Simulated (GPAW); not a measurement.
The F K edge of atom 3 in KAgF3 (Cmmm), with 2 Ag at 2.08 Å (linear, site symmetry mmm), was computed in 2 ways: excited-electron core hole (neutral cell) and no core hole. Program and functional: GPAW, LDA, Gaussian full width 0.9 eV up to 4 eV, rising linearly to 3.5 eV at 25 eV; cells of 5 and 20 atoms (the run without a hole in the smaller).

Each run is counted from its own lowest empty level or Fermi level and scaled to a mean of 1 over its first 20 eV.

```csv
E (eV),run 1,run 2
-2.00,0.00,0.00
-1.25,0.00,0.00
-0.50,0.14,0.17
0.25,0.61,1.86
1.00,0.12,0.45
1.75,0.00,0.00
2.50,0.03,0.02
3.25,0.13,0.14
4.00,0.58,0.23
4.75,1.36,0.68
5.50,1.85,0.95
6.25,2.20,1.25
7.00,2.05,1.55
7.75,1.94,1.86
8.50,1.58,2.23
9.25,1.13,1.92
10.00,0.96,1.41
10.75,0.92,1.25
11.50,0.95,1.25
12.25,0.86,1.23
13.00,0.67,1.05
13.75,0.51,0.77
14.50,0.51,0.56
15.25,0.76,0.50
16.00,1.18,0.61
16.75,1.50,0.85
17.50,1.48,1.11
18.25,1.24,1.24
19.00,0.97,1.18
19.75,0.78,0.97
20.50,0.66,0.74
21.25,0.65,0.57
22.00,0.74,0.51
22.75,0.91,0.54
23.50,1.10,0.63
24.25,1.25,0.75
25.00,1.35,0.87
25.75,1.37,0.96
26.50,1.36,1.02
27.25,1.36,1.04
28.00,1.40,1.05
28.75,1.49,1.06
29.50,1.59,1.09
30.25,1.65,1.13
31.00,1.65,1.18
31.75,1.58,1.24
```

Question: Which run is which?

Run 1: excited-electron core hole (neutral cell) (area from −2 to 6 eV 3.9, main maxima 0.2 eV (0.62), 6.4 eV (2.22) and 17.1 eV (1.53)). Run 2: no core hole (area from −2 to 6 eV 3.5, main maxima 0.3 eV (1.92), 8.6 eV (2.23) and 18.4 eV (1.25)). With each curve scaled to its own mean, the area from −2 to 6 eV with the hole is 3.9 against 3.5, and the centre of weight from −1 to 20 eV moves by +0.3 eV (first and strongest maxima below 20 eV: 0.3 eV (1.92), 8.6 eV (2.23) and 18.4 eV (1.25) without the hole, 0.2 eV (0.62), 6.4 eV (2.22) and 17.1 eV (1.53) with it); the shape changes all the same, by 44 % r.m.s.

Wall times of the underlying runs (GPAW, LDA, KAgF3, cutoff 500 eV), all on 4 MPI ranks of Arm Neoverse N1, shared host:

| run | atoms | k-mesh | spectrum's k-mesh | empty bands | core hole | wall time |
| --- | --- | --- | --- | --- | --- | --- |
| SCF | 5 | 6×6×6 | – | – | – | 34 s |
| core-level spectrum | 5 | 8×8×8 | 5×5×5 | 51 | – | 87 s |
| core-level spectrum | 20 | 3×3×3 | 4×4×4 | 194 | XCH | 19 min |

[Banner, clock and machine lines of the logs are left out without a mark of their own.]

[Logs are printed without paths, hosts, clocks, repeated set-up lines and the standing remarks that a program may print on its own settings, such as how far it seeks lower states.]

[Hosts, paths, dates, database ids (printed as entryN), source tags and the programs' standing remarks are cut or masked in the printed files.]

[Lists of maxima count a maximum above −3 eV only where it reaches 4 % of the highest in the window and stands out from its surroundings by 2 % of it (1.5 % where it reaches 55 %); shoulders and weaker maxima are passed over, and of the rest the first, up to two pre-edge ones and the few strongest are named.]
